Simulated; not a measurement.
**Amorphous Si (132 atoms): cost and accuracy of settings**

One fixed geometry of amorphous Si (132 atoms) is solved on a ladder of settings. A setting counts as converged where the r.m.s. difference of forces stays under 1 % of the r.m.s. force.

Method: Kohn-Sham DFT, PBE, PAW (set soft_2), plane waves.

**Experiments to compare with.** Si-Si coordination number quoted from the high-resolution X-ray diffraction study of Laaziri et al (as quoted in “Relationship between diffraction peak, network topology, and amorphous-forming ability in silicon and silica”, 2021, PMC8590056): number of Si about Si 3.9.

**1. The structure**

The cell holds 132 atoms: 132 Si. Cell: a = 13.966 Å, b = 13.966 Å, c = 13.966 Å, α = 90.0°, β = 90.0°, γ = 90.0°. 132 atoms (132 Si) placed at random at 2.26 g/cm³, melted at 2500 K for 20 ps at fixed volume with the modified Tersoff potential (Kumagai, Izumi, Hara and Sakai, Comput. Mater. Sci. 39, 457 (2007)). Quenched from 2500 K to 300 K at 20 K/ps and fixed volume, held 5 ps. The starting density is a measured one.

Limits known from the start: The quench rate of 20 K/ps far exceeds what a furnace or splat quench reaches, so expect more defects and frozen-in strain than in a real sample. The starting topology of bonds comes from the classical model, and needn't be the one that DFT or experiment would give. Only the Γ point is sampled in the main run, in a cell whose shortest periodic width is 14 Å.

**2. Plane-wave single point**

The first run fixes the reference, at a cutoff of 420 eV.

input.yaml reads:

```yaml
crystal:
  lattice:
    - [13.9657, 0.0, 0.0]
    - [0.0, 13.9657, 0.0]
    - [0.0, 0.0, 13.9657]
  atoms:
    - { symbol: Si, position: [0.10027, 0.18563, 0.34602] }
    - { symbol: Si, position: [0.10183, 0.00131, 0.80799] }
    - { symbol: Si, position: [0.18934, 0.13949, 0.12572] }
    - { symbol: Si, position: [0.22392, 0.30982, 0.13403] }
    - { symbol: Si, position: [0.63759, 0.77422, 0.16738] }
    - { symbol: Si, position: [0.70201, 0.07499, 0.07649] }
    - { symbol: Si, position: [0.79285, 0.83523, 0.208] }
    - { symbol: Si, position: [0.71664, 0.80622, 0.77277] }
    - { symbol: Si, position: [0.90517, 0.71504, 0.90413] }
    - { symbol: Si, position: [0.84672, 0.15491, 0.67917] }
    - { symbol: Si, position: [0.70536, 0.08808, 0.90211] }
    - { symbol: Si, position: [0.2578, 0.14578, 0.59168] }
    - { symbol: Si, position: [0.3517, 0.61308, 0.59642] }
    - { symbol: Si, position: [0.97591, 0.47501, 0.83446] }
    - { symbol: Si, position: [0.60333, 0.50805, 0.13682] }
    - { symbol: Si, position: [0.9836, 0.99255, 0.50279] }
    - { symbol: Si, position: [0.24551, 0.15188, 0.93453] }
    - { symbol: Si, position: [0.4449, 0.19723, 0.40643] }
    - { symbol: Si, position: [0.37652, 0.89543, 0.60937] }
    - { symbol: Si, position: [0.02977, 0.84031, 0.20432] }
    - { symbol: Si, position: [0.26606, 0.31321, 0.56694] }
    - { symbol: Si, position: [0.92016, 0.71641, 0.54814] }
    - { symbol: Si, position: [0.05936, 0.74881, 0.84086] }
    - { symbol: Si, position: [0.95944, 0.11263, 0.04186] }
    - { symbol: Si, position: [0.1647, 0.793, 0.95782] }
    - { symbol: Si, position: [0.8427, 0.9948, 0.10433] }
    - { symbol: Si, position: [0.99706, 0.2594, 0.48756] }
    - { symbol: Si, position: [0.22905, 0.64877, 0.01989] }
    - { symbol: Si, position: [0.44811, 0.92894, 0.45151] }
    - { symbol: Si, position: [0.96428, 0.86185, 0.61484] }
    - { symbol: Si, position: [0.99658, 0.13523, 0.59885] }
    - { symbol: Si, position: [0.91115, 0.24791, 0.95304] }
    [... 94 atom lines left out ...]
    - { symbol: Si, position: [0.23578, 0.53527, 0.70118] }
    - { symbol: Si, position: [0.51317, 0.86394, 0.22531] }
    - { symbol: Si, position: [0.08858, 0.39281, 0.07175] }
    - { symbol: Si, position: [0.63748, 0.01561, 0.76756] }
    - { symbol: Si, position: [0.85621, 0.13524, 0.84292] }
    - { symbol: Si, position: [0.26984, 0.36982, 0.72658] }
kpoints:
  mp_grid: { grid: [1, 1, 1] }
hamiltonian:
  xc: pbe
scf:
  occupations: { method: gaussian, width: 0.025 }
output:
  forces: true
  stress: true
  populations: true
  dos:
    method: { smearing: { sigma: 0.08 } }
    de: 0.1
    projected: { site_lists: { Si: [Si] } }
  eigenvalues: true
  write_density: true
  write_potential: true
  volumetric_format: npy
```

Launch:

```
> dft run input.yaml --threads 4 --pin off --max-ram 8192MiB --backend cpu --events-out ev --progress --plain --runs-dir out
```

Numbers of over 12 decimals in the logs are rounded to 6 here.

The program printed:

```text
Engine: dft, aarch64-unknown-linux-gnu
Pseudopotentials: kind: paw
Pseudopotential: Si, paw, valence charge 4, recommended cutoff 420 eV (normal), Si.paw
[... 5 lines on functional and potentials left out ...]
Crystal: 132 atoms, lattice volume = 2723.881 Å³
Basis set: ecut = 420 eV, 52971 PW (Γ), exchange–correlation on 192×192×192 points (8 copies of the dense FFT grid, shifted against one another)
Bands: 396, of which v1, the nominal top of the filled ones, is band 264 counted from 1 (263 counted from 0)
Symmetry: 1 space group operations
Space group: P1 (ITA 1), of the structure as read, at distance tolerance 1.4e-4 Å
k-points: 1
[... 3 lines on functional and potentials left out ...]
Initial density: superposition of atomic densities (neutral atoms: chi_scale 0, normalization atom), corrected by the library's trained network
Initial wavefunctions: pseudopotential atomic-orbital guess
Functional: x = pbe(κ = 0.804, μ = 0.219515), c = pbe(β = 0.066725)
SCF iter   1: F=—  HF=-83892.936874 eV  |F-HF|=—  |Δ(HF+E_count)|=         —  Δρ=3.51e-3  dr2=1.17e0  ethr=1.77e-3  ⟨swp⟩=6.0  Hψ=1840  notcnv=0  defer=62
preconditioner: auto → Resta (q_TF=auto, 2.076 Å⁻¹)  ε∞=5.7  [insulator: Δε(μ)=0.109 eV  Ē_g=7.518 eV  σ=0.025 eV  W_gap=1.00  n_scr=436 (ndim 8)  ℏωp=16.3 eV  f_vac=0.001  D(μ)=0.76/eV (n_scr^D=0)  ε∞_Penn≈5.7]
SCF iter   2: F=—  HF=-83892.811326 eV  |F-HF|=—  |Δ(HF+E_count)|=   1.26e-1  Δρ=1.87e-3  dr2=2.16e-1  ethr=2.21e-4  ⟨swp⟩=2.0  Hψ=457  notcnv=0  defer=100
SCF iter   3: F=—  HF=-83892.786526 eV  |F-HF|=—  |Δ(HF+E_count)|=   2.48e-2  Δρ=3.93e-4  dr2=8.95e-3  ethr=4.09e-5  ⟨swp⟩=2.0  Hψ=417  notcnv=0  defer=121
SCF iter   4: F=—  HF=-83892.788543 eV  |F-HF|=—  |Δ(HF+E_count)|=   2.02e-3  Δρ=1.44e-4  dr2=2.02e-3  ethr=1.70e-6  ⟨swp⟩=3.0  Hψ=613  notcnv=0  defer=121
SCF iter   5: F=—  HF=-83892.789039 eV  |F-HF|=—  |Δ(HF+E_count)|=   4.96e-4  Δρ=4.83e-5  dr2=2.33e-4  ethr=3.82e-7  ⟨swp⟩=3.0  Hψ=494  notcnv=0  defer=121
SCF iter   6: F=—  HF=-83892.789141 eV  |F-HF|=—  |Δ(HF+E_count)|=   1.02e-4  Δρ=1.74e-5  dr2=3.68e-5  ethr=4.42e-8  ⟨swp⟩=2.0  Hψ=420  notcnv=0  defer=121
SCF iter   7: F=—  HF=-83892.789727 eV  |F-HF|=—  |Δ(HF+E_count)|=   5.86e-4  Δρ=1.07e-5  dr2=1.81e-5  ethr=6.97e-9  ⟨swp⟩=2.0  Hψ=574  notcnv=0  defer=121
SCF iter   8: F=—  HF=-83892.789729 eV  |F-HF|=—  |Δ(HF+E_count)|=   1.99e-6  Δρ=3.01e-6  dr2=9.26e-7  ethr=3.43e-9  ⟨swp⟩=2.0  Hψ=302  notcnv=0  defer=121
SCF iter   9: F=—  HF=-83892.789730 eV  |F-HF|=—  |Δ(HF+E_count)|=   6.51e-7  Δρ=1.13e-6  dr2=1.63e-7  ethr=1.75e-10  ⟨swp⟩=2.0  Hψ=421  notcnv=0  defer=121
SCF iter  10: F=-83892.789730 eV  HF=-83892.789730 eV  |F-HF|=6.40e-10  |Δ(HF+E_count)|=   8.42e-8  Δρ=4.06e-7  dr2=1.97e-8  ethr=1.89e-11  ⟨swp⟩=22.0  Hψ=3427  notcnv=0
SCF 1 converged in 10 iterations: F = -83892.789730 eV  dr2 = 1.97e-8
  greatest PAW one-centre occupation: 0.665 electrons in one spin orbital (limit 2), on the Si atom at site 45 (counted from 0), in its partial waves of l = 0
SCF converged after 10 iterations
Free energy (F): -83892.789730 eV
Harris-Foulkes:  -83892.789730 eV  (|F-HF|=6.40e-10)
Internal energy: -83892.786706 eV  (E = F + TS)
E sigma→0 (E₀):  -83892.788218 eV
Entropy (-TS):   -0.003024 eV (-0.023 meV/atom)
Fermi energy:    6.226369 eV
--- Per-component energies (eV) ---
  E_band       = 498.890122
  E_kinetic    = 5263.076095
  E_local      = -4535.396789  (includes V_loc(G=0)·N_el)
  E_nonlocal   = 3405.328535
  E_hartree    = 1405.072879
  E_xc         = -7258.362575
  E_vxc        = -6134.447737  (∫ρ·V_xc dr)
  E_paw        = -67668.491619  (= ΣΔE_a)
  E_vpaw       = -309.816039  (= ΣTr[D̂ρ^β])
  E_aug_tail   = 0.000833  (compensation charges beyond the density's cutoff)
  E_ewald      = -14504.014066
  E_smearing   = -0.003024  (= −TS)
  E_closure    = 0.000000  (closes the sum)
  Σ components = -83892.789730   (vs F -83892.789730, Δ=0.00e0)
--- Forces (eV/Å), atoms counted from 1 ---
  atom   1  Si     0.46903254    -0.09980113     0.54348379
  atom   2  Si     0.48886895    -0.19616453    -0.46090508
  atom   3  Si    -0.34544665     0.79595440    -0.00419733
  atom   4  Si     0.32946455    -0.26651893     0.18463327
  atom   5  Si     0.60803691    -0.38974083     0.11314945
  atom   6  Si    -0.91013658     0.25883752     0.63252679
  atom   7  Si    -0.58976419    -0.17219906     0.22827018
  atom   8  Si    -0.06696117     0.87727007     0.22652330
  atom   9  Si    -0.11641245    -0.15592137     0.64656800
  atom  10  Si    -0.22472065    -0.08738748    -0.59390116
  atom  11  Si     0.19376169     0.45514203    -0.06755125
  atom  12  Si    -0.67603137    -0.55089296     0.26123266
  atom  13  Si    -0.60471121     0.10678244    -0.57016422
  atom  14  Si    -0.03838454    -0.51870117     0.09178590
[...]
atom 131  Si     0.09149316    -0.41765321     0.38906609
  atom 132  Si     0.55044450     0.16038367     0.64274737
  max |Σ_I F_I| component: 1.98e-5 eV/Å
--- Stress (GPa, compression-positive) ---
       -0.356018       0.618773       0.083311
        0.618773      -0.313316       0.894137
        0.083311       0.894137      -0.671109
  P = ⅓ Tr σ = -0.4468 GPa (-4.468 kbar)
--- Band table (eV) ---
  k-point 0: bands = ["-6.1726", "-5.6638", "-5.6332", "-5.5868", [... 380 levels ...], "9.8068", "9.8342", "9.8606", "9.8955", "9.9066", "9.9259", "9.9610", "9.9725", "9.9929", "10.0143", "10.0204", "10.0491"]
--- Löwdin populations: 132 sites ---
  site symbol       q [e]
     0     Si      3.9581
     1     Si      3.9695
     2     Si      3.9214
[...]
131     Si      3.9618
  spilling = 0.011490 (of n_electrons = 528.000000)
```

It took 58 s on 4 threads of Arm Neoverse V1, shared host; peak memory 3.1 GiB.

Numbers from this run:

```yaml
free_energy: -83892.7897 eV
free_energy_per_atom: -635.5514 eV/atom
scf_cycles: 10
pressure: -0.4468 GPa
r_m_s_force_component: 0.4785 eV/Å
longest_force: 2.207 eV/Å
fermi_energy: 6.226 eV
spacing_of_highest_filled_and_lowest_empty_level: 0.0747 eV
spilling_of_the_projection: 0.01149
```

The r.m.s. force component of 0.48 eV/Å and the pressure of -0.45 GPa set the scale for the differences below.

**3. JTH PAW set (390 eV)**

The potentials are swapped, which tests an error that a higher cutoff doesn't remove. Both sets freeze the same number of core electrons. Besides, the cutoff goes from 420 to 390 eV.

This step: Kohn-Sham DFT, PBE, PAW (jth set), plane waves.

input.yaml, the sections that differ from step 2:

```yaml
hamiltonian:
  xc: pbe
  pseudopotentials: { kind: paw, source: jth }
output:
  forces: true
  stress: true
  populations: true
  dos:
    method: { smearing: { sigma: 0.15 } }
    de: 0.1
    projected: { site_lists: { Si: [Si] } }
  eigenvalues: true
# crystal, kpoints, scf: as in step 2
```

The program printed:

```text
Warning: <dir> the checks of this Si dataset prove no rule for summing its radial tables, as where they were carried onto another mesh than they were made on, and Gregory's rule is taken, under which a leading mesh point left out moves its sums only by what lay on the interval it spanned. [...]
[...]
Crystal: 132 atoms, lattice volume = 2723.881 Å³
Basis set: ecut = 390 eV, 47497 PW (Γ), exchange–correlation on 240×240×240 points (8 copies of the dense FFT grid, shifted against one another)
Bands: 396, of which v1, the nominal top of the filled ones, is band 264 counted from 1 (263 counted from 0)
Symmetry: 1 space group operations
[...]
k-points: 1
[...]
SCF iter   1: F=—  HF=-83894.614893 eV  |F-HF|=—  |Δ(HF+E_count)|=         —  Δρ=4.24e-2  dr2=5.71e1  ethr=3.10e-3  ⟨swp⟩=9.0  Hψ=2757  notcnv=0  defer=96
[...]
SCF iter  16: F=—  HF=-83882.409429 eV  |F-HF|=—  |Δ(HF+E_count)|=   4.51e-8  Δρ=1.36e-6  dr2=3.25e-7  ethr=8.31e-11  ⟨swp⟩=3.0  Hψ=421  notcnv=0  defer=121
SCF iter  17: F=-83882.409429 eV  HF=-83882.409429 eV  |F-HF|=3.25e-8  |Δ(HF+E_count)|=   1.00e-8  Δρ=5.58e-7  dr2=5.27e-8  ethr=1.89e-11  ⟨swp⟩=22.0  Hψ=3548  notcnv=0
SCF 1 converged in 17 iterations: F = -83882.409429 eV  dr2 = 5.27e-8
[...]
SCF converged after 17 iterations
Free energy (F): -83882.409429 eV
[...]
Internal energy: -83882.406501 eV  (E = F + TS)
E sigma→0 (E₀):  -83882.407965 eV
Entropy (-TS):   -0.002928 eV (-0.022 meV/atom)
Fermi energy:    6.250631 eV
[...]
Σ components = -83882.409429   (vs F -83882.409429, Δ=0.00e0)
--- Forces (eV/Å), atoms counted from 1 ---
  atom   1  Si     0.48079739    -0.10005295     0.54191779
  atom   2  Si     0.49041829    -0.19664185    -0.46769726
  atom   3  Si    -0.34067389     0.80077816     0.00335304
  atom   4  Si     0.32522286    -0.26610677     0.18877766
[...]
atom 132  Si     0.55542512     0.16552553     0.63649047
  max |Σ_I F_I| component: 3.02e-4 eV/Å
--- Stress (GPa, compression-positive) ---
       -0.433422       0.625763       0.083482
        0.625763      -0.388045       0.898242
        0.083482       0.898242      -0.747945
  P = ⅓ Tr σ = -0.5231 GPa (-5.231 kbar)
--- Band table (eV) ---
[...]
--- Löwdin populations: 132 sites ---
  site symbol       q [e]
     0     Si      3.9619
     1     Si      3.9748
     2     Si      3.9246
[...]
131     Si      3.9648
  spilling = 0.010512 (of n_electrons = 528.000000)
```

Run time: 60 s. Hardware: 4 threads; peak memory 4.1 GiB.

Notices of the run: radial quadrature taken.

Keys that differ from the reference: hamiltonian.pseudopotentials.kind = "paw" and hamiltonian.pseudopotentials.source = "jth".

Forces differ from the reference by 4.9 meV/Å r.m.s., 1.0 % of their size; the pressure by -0.076 GPa.

**4. Functional r2SCAN (500 eV)**

The meta-GGA r2SCAN uses the kinetic energy density as well as the density and its gradient. Besides, the cutoff goes from 420 to 500 eV.

This step: Kohn-Sham DFT, r2SCAN, PAW (set soft_2), plane waves.

input.yaml, the sections that differ from step 3:

```yaml
hamiltonian:
  xc: r2scan
output:
  forces: true
  stress: true
  populations: true
  dos:
    method: { smearing: { sigma: 0.08 } }
    de: 0.1
    projected: { site_lists: { Si: [Si] } }
  eigenvalues: true
# crystal, kpoints, scf: as in step 3
```

The program printed:

```text
[...]
Crystal: 132 atoms, lattice volume = 2723.881 Å³
Basis set: ecut = 500 eV, 68999 PW (Γ), exchange–correlation on 432×432×432 points (64 copies of the dense FFT grid, shifted against one another)
Bands: 396, of which v1, the nominal top of the filled ones, is band 264 counted from 1 (263 counted from 0)
Symmetry: 1 space group operations
[...]
k-points: 1
[...]
SCF iter   1: F=—  HF=-84315.994984 eV  |F-HF|=—  |Δ(HF+E_count)|=         —  Δρ=5.31e-3  dr2=1.56e0  dr2_τ=7.09e-1  ethr=1.77e-3  ⟨swp⟩=6.0  Hψ=1840  notcnv=0  defer=71
[...]
SCF iter  12: F=—  HF=-84316.961646 eV  |F-HF|=—  |Δ(HF+E_count)|=   5.73e-8  Δρ=7.48e-7  dr2=1.26e-7  dr2_τ=3.35e-10  ethr=1.89e-11  ⟨swp⟩=17.0  Hψ=2479  notcnv=0
SCF iter  13: F=-84316.961646 eV  HF=-84316.961646 eV  |F-HF|=5.30e-9  |Δ(HF+E_count)|=   2.15e-9  Δρ=3.07e-7  dr2=1.10e-8  dr2_τ=4.00e-11  ethr=1.89e-11  ⟨swp⟩=3.0  Hψ=809  notcnv=0
SCF 1 converged in 13 iterations: F = -84316.961646 eV  dr2 = 1.10e-8
[...]
SCF converged after 13 iterations
Free energy (F): -84316.961646 eV
[...]
Internal energy: -84316.960881 eV  (E = F + TS)
E sigma→0 (E₀):  -84316.961264 eV
Entropy (-TS):   -0.000765 eV (-0.006 meV/atom)
Fermi energy:    6.255091 eV
[...]
Σ components = -84316.961646   (vs F -84316.961646, Δ=0.00e0)
--- Forces (eV/Å), atoms counted from 1 ---
  atom   1  Si     0.63721829    -0.12997993     0.57137808
  atom   2  Si     0.56872959    -0.18427854    -0.54553564
  atom   3  Si    -0.33510172     0.90246220     0.04531901
  atom   4  Si     0.30746206    -0.30006945     0.25452897
[...]
atom 132  Si     0.63302975     0.23582182     0.62294219
  max |Σ_I F_I| component: 1.29e-5 eV/Å
--- Stress (GPa, compression-positive) ---
       -1.541627       0.713222       0.078960
        0.713222      -1.418058       1.007869
        0.078960       1.007869      -1.805515
  P = ⅓ Tr σ = -1.5884 GPa (-15.884 kbar)
--- Band table (eV) ---
[...]
--- Löwdin populations: 132 sites ---
  site symbol       q [e]
     0     Si      3.9552
     1     Si      3.9624
     2     Si      3.9170
[...]
131     Si      3.9584
  spilling = 0.011951 (of n_electrons = 528.000000)
```

Run time: 2.5 min. Hardware: 4 threads; peak memory 7 GiB; 9.9 min of CPU time.

Forces differ from the reference by 66 meV/Å r.m.s., 14 % of their size; the pressure by -1.1 GPa and the level spacing by +0.020 eV. It took 2.5 min and 13 cycles; the reference's time can't be set against it, since the two runs asked for unlike analyses.

**5. Support functions high**

The cell is solved in localised support functions.

This step: Kohn-Sham DFT, PBE, PAW (set soft_2), localised support functions (high).

Edit input.yaml of step 4 so:

```diff
@@ -10,5 +10,7 @@
 hamiltonian:
-  xc: r2scan
+  xc: pbe
 scf:
   occupations: { method: gaussian, width: 0.025 }
+  eigensolver: { kind: { support_functions: { accuracy: high } } }
+  max_iter: 150
 output:
```

The program printed:

```text
Warning: scf.eigensolver.kind.support_functions: disabling space-group detection — the functions' gradient is summed over unrotated k-points, so no spatial operation reduces the k-mesh or symmetrises the density; time reversal is kept, so that k and −k are solved as one point where they differ and the mesh holds both, and exact exchange and, on two spinor components, a DFT+U term hold to it where the run has them: [...]
settings of this run that can trade accuracy for cost: scf.eigensolver.kind.support_functions [...]
[...]
Crystal: 132 atoms, lattice volume = 2723.881 Å³
Basis set: ecut = 420 eV, 52971 PW (Γ), exchange–correlation on 192×192×192 points (8 copies of the dense FFT grid, shifted against one another)
Bands: 317, of which v1, the nominal top of the filled ones, is band 264 counted from 1 (263 counted from 0)
Symmetry: 1 space group operations
k-points: 1
[...]
SCF iter   1: F=—  HF=-83871.015240 eV  |F-HF|=—  |Δ(HF+E_count)|=         —  Δρ=3.59e-2  dr2=4.30e1  ethr=1.00e-1
[...]
SCF iter  15: F=—  HF=-83892.826823 eV  |F-HF|=—  |Δ(HF+E_count)|=   2.87e-4  Δρ=7.66e-7  dr2=2.57e-8  ethr=5.17e-12  κ⁻¹=1.0e-6(r=7)
SCF iter  16: F=-83892.826989 eV  HF=-83892.826989 eV  |F-HF|=2.01e-8  |Δ(HF+E_count)|=   1.67e-4  Δρ=7.78e-7  dr2=2.85e-8  ethr=4.86e-12
SCF 1 converged in 16 iterations: F = -83892.829261 eV  dr2 = 2.85e-8
[...]
output.dos: on the support functions the solved levels are converged up to 1.319 eV from the Fermi level, so that the curves end at 0.801 eV, below the run's highest bands: a larger scf.n_extra_bands or scf.max_iter (beside forces or a stress its default or more) can extend them
SCF converged after 16 iterations
Stability not checked: this state was not tested for a lower state beside it, because the mixer in use, unlike msr1, does not test its closes by its own steps (another_mixer; see scf.mixing.algorithm and scf.lower_state_search)
Free energy (F): -83892.829261 eV
[...]
Internal energy: -83892.826245 eV  (E = F + TS)
E sigma→0 (E₀):  -83892.827753 eV
Entropy (-TS):   -0.003017 eV (-0.023 meV/atom)
Fermi energy:    6.226306 eV
[...]
Σ components = -83892.829261   (vs F -83892.829261, Δ=0.00e0)
--- Forces (eV/Å), atoms counted from 1 ---
  atom   1  Si     0.46925435    -0.09975538     0.54334612
  atom   2  Si     0.48888637    -0.19615164    -0.46101470
  atom   3  Si    -0.34537091     0.79597192    -0.00410970
  atom   4  Si     0.32934351    -0.26661519     0.18467284
[...]
atom 132  Si     0.55056615     0.16050275     0.64261591
  max |Σ_I F_I| component: 2.35e-4 eV/Å
--- Stress (GPa, compression-positive) ---
       -0.358003       0.618793       0.083279
        0.618793      -0.315213       0.894142
        0.083279       0.894142      -0.672997
  P = ⅓ Tr σ = -0.4487 GPa (-4.487 kbar)
--- Band table (eV) ---
[...]
--- Löwdin populations: 132 sites ---
  site symbol       q [e]
     0     Si      3.9581
     1     Si      3.9695
     2     Si      3.9214
[...]
131     Si      3.9618
  spilling = 0.011494 (of n_electrons = 528.000000)
[...]
```

Run time: 7.4 min. Hardware: 4 threads; peak memory 6.1 GiB; 29 min of CPU time.

The program notes that the band table was not solved further than the SCF left it and it switched symmetry off.

Keys that differ from the reference: support_functions.accuracy = "high" and scf.max_iter = 150.

Forces differ from the reference by 0.089 meV/Å r.m.s., 0.019 % of their size, well within a tolerance of 1 %; the energy by -0.30 meV/atom. It took 7.4 min and 16 cycles; the reference's time can't be set against it, since the two runs asked for unlike analyses. The two runs also began from different starting densities, which bears on cycles and time.

[end of part 1 of 3]

[Logs are printed without paths, hosts, clocks, repeated set-up lines and the standing remarks that a program may print on its own settings, such as how far it seeks lower states.]

[Hosts, paths, dates, database ids (printed as entryN), source tags and the programs' standing remarks are cut or masked in the printed files.]
